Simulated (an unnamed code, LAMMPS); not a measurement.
# Glassy 78SiO2-12MgO-6K2O-4TiO2 (mol %) (147 atoms): cost and accuracy of settings

Aim: see how far forces, energy, pressure and gap of glassy 78SiO2-12MgO-6K2O-4TiO2 (mol %) (147 atoms) move when the settings change, and what each change costs. A setting counts as converged where the r.m.s. difference of forces stays under 1 % of the r.m.s. force.

Program: the unnamed code. Level of theory: Kohn-Sham DFT, PBE, PAW (set soft_2), plane waves. Results are calculated unless marked as measured.

Most raw output is cut from this account.

## 1. The structure

The cell holds 147 atoms: 40 Si, 6 Mg, 6 K, 2 Ti and 93 O. Its edges and angles: a = 12.817 Å, b = 12.817 Å, c = 12.817 Å, α = 90.0°, β = 90.0°, γ = 90.0°. 147 atoms (40 Si, 6 Mg, 6 K, 2 Ti, 93 O) placed at random at 2.37 g/cm³, melted at 4000 K for 10 ps at fixed volume with the Morse and Coulomb pair potential with partial charges (Pedone, Malavasi, Menziani, Cormack and Segre, J. Phys. Chem. B 110, 11780 (2006)). Quenched from 4000 K to 300 K at 50 K/ps and fixed volume, held 10 ps at zero pressure.

Before any run, some limits are plain. The quench rate of 50 K/ps far exceeds what a furnace or splat quench reaches, so expect more defects and frozen-in strain than in a real sample. The network of bonds at the start is that of the classical potential that made the cell, and needn't be the one that DFT or experiment would give. Only the Γ point is sampled in the main run, in a cell whose shortest periodic width is 13 Å.

## 2. Making the structure

A classical potential supplies the starting structure, since it reaches far longer times than DFT.

This step: classical MD, Morse and Coulomb pair potential with partial charges (Pedone, Malavasi, Menziani, Cormack and Segre, J. Phys. Chem. B 110, 11780 (2006)) (LAMMPS 22 Jul 2025 - Update 4).

Contents of in.lmp:

```
# melt-quench of Si40Mg6K6Ti2O93
units metal
atom_style charge
boundary p p p
region box block 0 12.9403 0 12.9403 0 12.9403
create_box 5 box
mass 1 28.0850   # Si
mass 2 24.3050   # Mg
mass 3 39.0983   # K
mass 4 47.8670   # Ti
mass 5 15.9990   # O
create_atoms 1 random 40 294062 NULL overlap 1.5 maxtry 2000
create_atoms 2 random 6 294069 NULL overlap 1.5 maxtry 2000
create_atoms 3 random 6 294076 NULL overlap 1.5 maxtry 2000
create_atoms 4 random 2 294083 NULL overlap 1.5 maxtry 2000
create_atoms 5 random 93 294090 NULL overlap 1.5 maxtry 2000
pair_style hybrid/overlay pedone 5.5 coul/long 8.0
pair_coeff * * coul/long
pair_coeff 1 5 pedone 0.340554 2.006700 2.100000 1   # Si-O
pair_coeff 2 5 pedone 0.038908 2.281000 2.586153 5   # Mg-O
pair_coeff 3 5 pedone 0.011612 2.062605 3.305308 5   # K-O
pair_coeff 4 5 pedone 0.024235 2.254703 2.708943 1   # Ti-O
pair_coeff 5 5 pedone 0.042395 1.379316 3.618701 22   # O-O
set type 1 charge 2.4
set type 2 charge 1.2
set type 3 charge 0.6
set type 4 charge 2.4
set type 5 charge -1.2
kspace_style pppm 1.0e-4
neigh_modify delay 0 every 1 check yes
thermo_style custom step time temp pe press density
thermo_modify norm yes
timestep 0.002
thermo 100
# [... 15 lines left out ...]
fix md all nvt temp 4000 300 0.2
run 37000 post no
unfix md
thermo 1666
fix md all npt temp 300 300 0.2 iso 0 0 2
run 5000 post no
unfix md
write_dump all custom glass.dump id type xs ys zs modify sort id
```

Started as:

```
$ lmp -in in.lmp -log none -nocite
```

## 3. Plane-wave single point

The first run fixes the reference, at a cutoff of 420 eV.

Contents of input.yaml:

```yaml
crystal:
  lattice:
    - [12.81716, 0.0, 0.0]
    - [0.0, 12.81716, 0.0]
    - [0.0, 0.0, 12.81716]
  atoms:
    - { symbol: Si, position: [0.40932, 0.68375, 0.59544] }
    - { symbol: Si, position: [0.81344, 0.65559, 0.28874] }
    - { symbol: Si, position: [0.1413, 0.00944, 0.42829] }
    - { symbol: Si, position: [0.72604, 0.66452, 0.07887] }
    - { symbol: Si, position: [0.07314, 0.30791, 0.97718] }
    - { symbol: Si, position: [0.52131, 0.74148, 0.99608] }
    - { symbol: Si, position: [0.11821, 0.89089, 0.82118] }
    - { symbol: Si, position: [0.67843, 0.09971, 0.77285] }
    - { symbol: Si, position: [0.60562, 0.44395, 0.12858] }
    - { symbol: Si, position: [0.06494, 0.92508, 0.20421] }
    - { symbol: Si, position: [0.17837, 0.71195, 0.24984] }
    - { symbol: Si, position: [0.29594, 0.82224, 0.4334] }
    - { symbol: Si, position: [0.09628, 0.44944, 0.49324] }
    - { symbol: Si, position: [0.45307, 0.97258, 0.97033] }
    - { symbol: Si, position: [0.45281, 0.49458, 0.32208] }
    - { symbol: Si, position: [0.26517, 0.02614, 0.11376] }
    - { symbol: Si, position: [0.32567, 0.24241, 0.17364] }
    - { symbol: Si, position: [0.56188, 0.45391, 0.68152] }
    - { symbol: Si, position: [0.02051, 0.53387, 0.28331] }
    - { symbol: Si, position: [0.88322, 0.96438, 0.05275] }
    - { symbol: Si, position: [0.49943, 0.3695, 0.91119] }
    - { symbol: Si, position: [0.25406, 0.51816, 0.6678] }
    - { symbol: Si, position: [0.97962, 0.45934, 0.84214] }
    - { symbol: Si, position: [0.30411, 0.66113, 0.05507] }
    - { symbol: Si, position: [0.43136, 0.93602, 0.27309] }
    - { symbol: Si, position: [0.43883, 0.33328, 0.50071] }
    - { symbol: Si, position: [0.73915, 0.24572, 0.18708] }
    - { symbol: Si, position: [0.0204, 0.08973, 0.90939] }
    - { symbol: Si, position: [0.28864, 0.41715, 0.01055] }
    - { symbol: Si, position: [0.60518, 0.63921, 0.437] }
    - { symbol: Si, position: [0.45061, 0.15788, 0.81197] }
    - { symbol: Si, position: [0.16726, 0.24189, 0.36546] }
    [... 109 atom lines left out ...]
    - { symbol: O, position: [0.05005, 0.39201, 0.7627] }
    - { symbol: O, position: [0.22439, 0.74581, 0.35737] }
    - { symbol: O, position: [0.06271, 0.79171, 0.87264] }
    - { symbol: O, position: [0.17286, 0.12951, 0.42256] }
    - { symbol: O, position: [0.39404, 0.5955, 0.29224] }
    - { symbol: O, position: [0.65923, 0.55508, 0.10215] }
kpoints:
  mp_grid: { grid: [1, 1, 1] }
hamiltonian:
  xc: pbe
scf:
  occupations: { method: gaussian, width: 0.05 }
output:
  forces: true
  stress: true
  populations: true
  dos:
    method: { smearing: { sigma: 0.1 } }
    de: 0.1
    projected: { site_lists: { K: [K], Mg: [Mg], O: [O], Si: [Si], Ti: [Ti] } }
  eigenvalues: true
  write_density: true
  write_potential: true
  volumetric_format: npy
```

Started as:

```
$ dft run input.yaml --threads 8 --pin off --max-ram 15872MiB --backend cpu --events-out ev --progress --plain --runs-dir out
```

Wall time 13 s (8 threads of AMD EPYC 9R45, shared host); peak memory 3.5 GiB; 95 s of CPU time.

The program notes that the exchange-correlation potential is rough where the density is thin.

Read from the output:

| Item | Value |
| --- | --- |
| free energy | -104124.6370 eV |
| free energy per atom | -708.3309 eV/atom |
| SCF cycles | 11 |
| pressure | 5.073 GPa |
| r.m.s. force component | 1.356 eV/Å |
| longest force | 6.429 eV/Å |
| Fermi energy | 5.544 eV |
| gap (highest filled to lowest empty level) | 2.12 eV |
| spilling of the projection | 0.0117 |

The r.m.s. force component of 1.4 eV/Å and the pressure of 5.1 GPa set the scale for the differences below.

## 4. K-mesh 2×2×2

Large cells are often run on few k-points; this run checks whether the reference had enough.

Changes to input.yaml since step 3:

```diff
@@ -8,3 +8,3 @@
 kpoints:
-  mp_grid: { grid: [1, 1, 1] }
+  mp_grid: { grid: [2, 2, 2] }
 hamiltonian:
@@ -22,4 +22 @@
   eigenvalues: true
-  write_density: true
-  write_potential: true
-  volumetric_format: npy
```

Elapsed: 1.9 min, on 8 threads; peak memory 13 GiB.

The program notes that it cut back its work space to fit the memory limit.

Forces differ from the reference by 0.90 meV/Å r.m.s., 0.066 % of their size, well within a tolerance of 1 %; the energy by -0.19 meV/atom. It took 1.9 min and 11 cycles; the reference's time can't be set against it, since the two runs asked for unlike analyses.

## 5. Support functions medium

The cell is solved in localised support functions. Besides, the program derives a nominal cutoff of 464 eV for this run, against the reference's 420.

This step: Kohn-Sham DFT, PBE, PAW (set soft_2), localised support functions (medium) (unnamed code).

input.yaml, the sections that differ from step 4:

```yaml
kpoints:
  mp_grid: { grid: [1, 1, 1] }
scf:
  occupations: { method: gaussian, width: 0.05 }
  eigensolver: { kind: { support_functions: { accuracy: medium } } }
  max_iter: 150
output:
  forces: true
  stress: true
  populations: true
  dos:
    method: { smearing: { sigma: 0.08 } }
    de: 0.1
    projected: { site_lists: { K: [K], Mg: [Mg], O: [O], Si: [Si], Ti: [Ti] } }
  eigenvalues: true
# crystal, hamiltonian: as in step 4
```

Wall time 60 s (8 threads); peak memory 4.8 GiB.

The program notes that the band table was not solved further than the SCF left it and it switched symmetry off.

Keys that differ from the reference: support_functions.accuracy = "medium" and scf.max_iter = 150.

Forces differ from the reference by 0.79 meV/Å r.m.s., 0.058 % of their size, well within a tolerance of 1 %; the energy by -4.8 meV/atom. It took 60 s and 14 cycles; the reference's time can't be set against it, since the two runs asked for unlike analyses.

## 6. Dispersion D4

Semilocal functionals miss long-range dispersion, so a term for it is added. Such a term doesn't depend on the density, so the levels stay.

This step: Kohn-Sham DFT, PBE+D4, PAW (set soft_2), plane waves (unnamed code).

input.yaml, the sections that differ from step 5:

```yaml
hamiltonian:
  xc: pbe
  dispersion: d4
scf:
  occupations: { method: gaussian, width: 0.05 }
output:
  forces: true
  stress: true
  populations: intrinsic
  dos:
    method: { smearing: { sigma: 0.15 } }
    de: 0.1
    projected: { site_lists: { K: [K], Mg: [Mg], O: [O], Si: [Si], Ti: [Ti] } }
  eigenvalues: true
# crystal, kpoints: as in step 5
```

Run time: 12 s. Hardware: 8 threads; peak memory 3.5 GiB.

The program notes that the dispersion model switches parameters near this geometry.

Forces differ from the reference by 18 meV/Å r.m.s., 1.4 % of their size; the pressure by -1.6 GPa. The program warns that the dispersion model switches parameters near this geometry, so part of the change in forces and pressure may be an artefact.

## 7. Functional r2SCAN (500 eV)

The meta-GGA r2SCAN uses the kinetic energy density as well as the density and its gradient. Besides, the cutoff goes from 420 to 500 eV.

This step: Kohn-Sham DFT, r2SCAN, PAW (set soft_2), plane waves (unnamed code).

Changes to input.yaml since step 6:

```diff
@@ -10,4 +10,3 @@
 hamiltonian:
-  xc: pbe
-  dispersion: d4
+  xc: r2scan
 scf:
@@ -17,3 +16,3 @@
   stress: true
-  populations: intrinsic
+  populations: true
   dos:
```

It took 25 s on 8 threads; peak memory 6.6 GiB.

Forces differ from the reference by 134 meV/Å r.m.s., 9.9 % of their size; the pressure by -4.3 GPa and the gap by +0.33 eV. It took 25 s and 11 cycles; the reference's time can't be set against it, since the two runs asked for unlike analyses.

## 8. Functional BLYP

BLYP pairs Becke exchange with LYP correlation, a common choice for molecules and liquids; it tends to underbind solids.

This step: Kohn-Sham DFT, BLYP, PAW (set soft_2), plane waves (unnamed code).

Changes to input.yaml since step 7:

```diff
@@ -10,3 +10,3 @@
 hamiltonian:
-  xc: r2scan
+  xc: blyp
 scf:
```

The job ended after 12 s (8 threads; peak memory 3.5 GiB).

Forces differ from the reference by 41 meV/Å r.m.s., 3.0 % of their size; the pressure by +1.4 GPa and the gap by -0.055 eV.

## 9. Cutoff 600 eV

A higher cutoff tests whether the basis of the reference is converged. It goes from 420 to 600 eV.

This step: Kohn-Sham DFT, PBE, PAW (set soft_2), plane waves (unnamed code).

Changes to input.yaml since step 8:

```diff
@@ -10,3 +10,3 @@
 hamiltonian:
-  xc: blyp
+  xc: pbe
 scf:
@@ -18,3 +18,3 @@
   dos:
-    method: { smearing: { sigma: 0.15 } }
+    method: { smearing: { sigma: 0.08 } }
     de: 0.1
@@ -22 +22,3 @@
   eigenvalues: true
+basis:
+  ecutwfc: "600 eV"
```

Run time: 17 s. Hardware: 8 threads; peak memory 5.4 GiB; 2.1 min of CPU time.

Forces differ from the reference by 0.6 meV/Å r.m.s., 0.044 % of their size, well within a tolerance of 1 %; the energy by -3.7 meV/atom.

## 10. Changed: basis.xc_grid = 3

Changed here: basis.xc_grid = 3.

Changes to input.yaml since step 9:

```diff
@@ -23,2 +23,2 @@
 basis:
-  ecutwfc: "600 eV"
+  xc_grid: 3
```

Elapsed: 12 s, on 8 threads; peak memory 3.9 GiB.

Forces differ from the reference by 0.004 meV/Å r.m.s., 3.0e-4 % of their size, well within a tolerance of 1 %.

## 11. What each setting buys

Each row is set against the plane-wave reference (Kohn-Sham DFT, PBE, PAW (set soft_2), plane waves; r.m.s. force component 1.36 eV/Å). Energies are set beside the reference only for runs with its functional, potentials and electron count. The program adds a Pulay correction for the finite basis to its stress, so pressure follows the cutoff otherwise than in a code without one. Times are for 8 threads of AMD EPYC 9R45, shared host. The reference's time includes grids, which some other runs skip.

| run | Δ force, r.m.s. (meV/Å) | share of r.m.s. force (%) | Δ energy (meV/atom) | Δ pressure (GPa) | Δ gap (eV) | cycles | time | host memory (GiB) |
| --- | --- | --- | --- | --- | --- | --- | --- | --- |
| reference | - | - | - | - | - | 11 | 13 s | 3.5 |
| k-mesh 2×2×2 | 0.899 | 0.0663 | -0.190 | 0.0041 | 0.0022 | 11 | 1.9 min | 13 |
| support functions medium | 0.79 | 0.0582 | -4.80 | 0.0067 | -4.0e-4 | 14 | 60 s | 4.8 |
| dispersion D4 ‡ | 18.4 | 1.36 | - | -1.63 | 0 | 11 | 12 s | 3.5 |
| functional r2SCAN (500 eV) | 134 | 9.89 | - | -4.34 | 0.326 | 11 | 25 s | 6.6 |
| functional BLYP | 40.8 | 3.01 | - | 1.38 | -0.055 | 12 | 12 s | 3.5 |
| cutoff 600 eV | 0.6 | 0.0443 | -3.70 | 0.0085 | 1.0e-4 | 10 | 17 s | 5.4 |
| basis.xc_grid = 3 | 0.004 | 3.0e-4 | -0.006 | 0 | 0 | 11 | 12 s | 3.9 |

‡ The program warns that the dispersion model switches parameters near this geometry, so part of these differences may be an artefact.

[end of part 1 of 2]

[Logs are printed without paths, hosts, clocks, repeated set-up lines and the standing remarks that a program may print on its own settings, such as how far it seeks lower states.]

[Hosts, paths, dates, database ids (printed as entryN), source tags and the programs' standing remarks are cut or masked in the printed files.]
